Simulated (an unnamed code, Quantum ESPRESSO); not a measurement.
# Mode couplings of BaBi3 (Pm-3m) in a second program, part 2 of 4

Each step names its level of theory.

So far. Step 2 (Relaxing cell and atoms): The largest force is now zero by symmetry and the largest stress component 0.030 GPa, small enough for phonons. The relaxed cell has a = 5.055 Å (conventional setting).

### 3. Matrix elements on the k mesh: PseudoDojo files, cutoff 897.976 eV, Fermi–Dirac smearing of 0.1 eV (continued)

Level of this step: DFT PBEsol, scalar-relativistic, plane waves, PseudoDojo norm-conserving pseudopotentials (unnamed code).

Allen's double-delta sum on the run's k mesh, delta = exp(-(x/sigma)^2)/(sigma sqrt(pi)); at the zone centre the sum is no linewidth. Double-delta sums, the first 40 of 48 rows:

```
  q1    q2    q3  star  mode  omega (meV)  lambda_q, sigma 0.05 eV  lambda_q, sigma 0.1 eV  lambda_q, sigma 0.2 eV  lambda_q, sigma 0.3 eV  lambda_q, sigma 0.4 eV  half width at sigma 0.2 (meV)  <D²> at sigma 0.2 ((eV/Å)²)  nesting at sigma 0.2 (1/eV²)
   0     0     0     1     1     -1.11e-7                        -                       -                       -                       -                       -                        8.32e-8                      2.98e-6                         1.627
   0     0     0     1     2      1.23e-7                        -                       -                       -                       -                       -                        8.32e-8                      2.98e-6                         1.627
   0     0     0     1     3      3.44e-7                        -                       -                       -                       -                       -                        8.32e-8                      2.98e-6                         1.627
   0     0     0     1     4        5.955                    1.543                  0.7732                   0.367                   0.209                  0.1475                        0.02394                       0.8567                         1.627
   0     0     0     1     5        5.955                    1.543                  0.7732                   0.367                   0.209                  0.1475                        0.02394                       0.8567                         1.627
   0     0     0     1     6        5.955                    1.543                  0.7732                   0.367                   0.209                  0.1475                        0.02394                       0.8567                         1.627
   0     0     0     1     7        8.844                   0.0267                 0.01338                0.006351                0.003789                0.003614                        9.14e-4                       0.0327                         1.627
   0     0     0     1     8        8.844                   0.0267                 0.01338                0.006351                0.003789                0.003614                        9.14e-4                       0.0327                         1.627
   0     0     0     1     9        8.844                   0.0267                 0.01338                0.006351                0.003789                0.003614                        9.14e-4                       0.0327                         1.627
   0     0     0     1    10         13.9                  0.06401                 0.03207                 0.01522                0.008794                0.006692                       0.005409                       0.1935                         1.627
   0     0     0     1    11         13.9                  0.06401                 0.03207                 0.01522                0.008794                0.006692                       0.005409                       0.1935                         1.627
   0     0     0     1    12         13.9                  0.06401                 0.03207                 0.01522                0.008794                0.006692                       0.005409                       0.1935                         1.627
   0     0  -0.5     3     1        4.027                  1.95e-5                 9.77e-6                 3.31e-4                  0.0329                  0.0983                        9.87e-6                      5.32e-4                         1.079
   0     0  -0.5     3     2        4.027                  1.95e-5                 9.77e-6                 3.31e-4                  0.0329                  0.0983                        9.87e-6                      5.32e-4                         1.079
   0     0  -0.5     3     3        5.557                    1.406                  0.6954                  0.3288                  0.2075                  0.1708                        0.01868                        1.007                         1.079
   0     0  -0.5     3     4        6.339                   0.1916                 0.09598                 0.04558                 0.02734                 0.02138                        0.00337                       0.1817                         1.079
   0     0  -0.5     3     5        6.339                   0.1916                 0.09598                 0.04558                 0.02734                 0.02138                        0.00337                       0.1817                         1.079
   0     0  -0.5     3     6        8.414                   0.2671                  0.1338                 0.06368                 0.04459                  0.0515                       0.008294                       0.4472                         1.079
   0     0  -0.5     3     7        8.414                   0.2671                  0.1338                 0.06368                 0.04459                  0.0515                       0.008294                       0.4472                         1.079
   0     0  -0.5     3     8        9.221                   0.4161                  0.2169                  0.1055                 0.08319                 0.08775                         0.0165                       0.8897                         1.079
   0     0  -0.5     3     9        9.255                   0.4293                   0.208                 0.09715                 0.05806                 0.04878                        0.01531                       0.8254                         1.079
   0     0  -0.5     3    10        10.66                   0.3151                  0.1577                 0.07528                 0.06005                 0.06494                        0.01575                       0.8489                         1.079
   0     0  -0.5     3    11        13.19                   0.1172                 0.05869                  0.0279                 0.01912                 0.01808                       0.008935                       0.4818                         1.079
   0     0  -0.5     3    12        13.19                   0.1172                 0.05869                  0.0279                 0.01912                 0.01808                       0.008935                       0.4818                         1.079
   0  -0.5  -0.5     3     1        1.471                   0.2363                  0.1184                 0.05862                  0.2536                   0.769                        2.33e-4                      0.02517                        0.5394
   0  -0.5  -0.5     3     2        5.719                 1.31e-21                7.55e-21                 3.48e-4                 0.02729                 0.04976                        2.09e-5                     0.002257                        0.5394
   0  -0.5  -0.5     3     3        5.847                   0.4062                  0.1999                  0.0942                 0.05968                 0.05287                       0.005925                       0.6393                        0.5394
   0  -0.5  -0.5     3     4        5.847                   0.4062                  0.1999                  0.0942                 0.05968                 0.05287                       0.005925                       0.6393                        0.5394
   0  -0.5  -0.5     3     5        7.942                   0.7391                  0.3852                  0.1867                  0.1239                  0.1225                        0.02167                        2.338                        0.5394
   0  -0.5  -0.5     3     6        8.293                 4.32e-21                8.03e-20                 3.08e-5                0.005348                 0.02007                        3.89e-6                      4.20e-4                        0.5394
   0  -0.5  -0.5     3     7        8.293                 4.32e-21                8.03e-20                 3.08e-5                0.005348                 0.02007                        3.89e-6                      4.20e-4                        0.5394
   0  -0.5  -0.5     3     8        8.445                   0.3043                  0.1524                 0.07249                 0.05164                 0.05013                       0.009511                        1.026                        0.5394
   0  -0.5  -0.5     3     9        9.275                   0.7959                  0.4142                  0.2006                  0.1175                 0.09409                        0.03174                        3.424                        0.5394
   0  -0.5  -0.5     3    10        10.37                 1.34e-21                1.16e-18                 1.27e-6                 1.35e-4                0.001459                        2.51e-7                      2.71e-5                        0.5394
   0  -0.5  -0.5     3    11        13.97                   0.0609                 0.03047                 0.01447                 0.00882                0.007679                       0.005197                       0.5607                        0.5394
   0  -0.5  -0.5     3    12        13.97                   0.0609                 0.03047                 0.01447                 0.00882                0.007679                       0.005197                       0.5607                        0.5394
-0.5  -0.5  -0.5     1     1        3.054                 7.08e-74                7.94e-21                 3.47e-4                   0.055                  0.1583                        5.96e-6                        1.041                       3.34e-4
-0.5  -0.5  -0.5     1     2        3.054                 7.08e-74                7.94e-21                 3.47e-4                   0.055                  0.1583                        5.96e-6                        1.041                       3.34e-4
-0.5  -0.5  -0.5     1     3        4.511                 3.40e-53                2.55e-16                 8.91e-5                 0.01453                 0.05059                        3.33e-6                       0.5818                       3.34e-4
-0.5  -0.5  -0.5     1     4        4.511                 3.40e-53                2.55e-16                 8.91e-5                 0.01453                 0.05059                        3.33e-6                       0.5818                       3.34e-4
```

Mean over the q mesh without its centre; few wavevectors enter, so none of the widths can be taken as converged. The coupling constant λ, lambda by Gaussian width:

```
Gaussian width (eV)  coupling constant λ, lambda
              0.050                         2.88
              0.100                         1.45
              0.200                        0.694
              0.300                        0.617
              0.400                        0.935
```

Among the solved wavevectors the lowest mode, translations apart, is 11.9 cm⁻¹, so these are real on this k mesh.

Run time: 2 min on 8 threads of Intel Xeon at 2.70GHz, shared host (unnamed code, DFPT phonons and electron-phonon coupling, PBEsol, BaBi3, 4 atoms, k-mesh 4×4×4, cutoff 898 eV, q-mesh 2×2×2).

(Part 2 of 4 ends here.)

[Logs are printed without paths, hosts, clocks, repeated set-up lines and the standing remarks that a program may print on its own settings, such as how far it seeks lower states.]

[Hosts, paths, dates, database ids (printed as entryN), source tags and the programs' standing remarks are cut or masked in the printed files.]

[This study's Quantum ESPRESSO runs used version 7.5.]
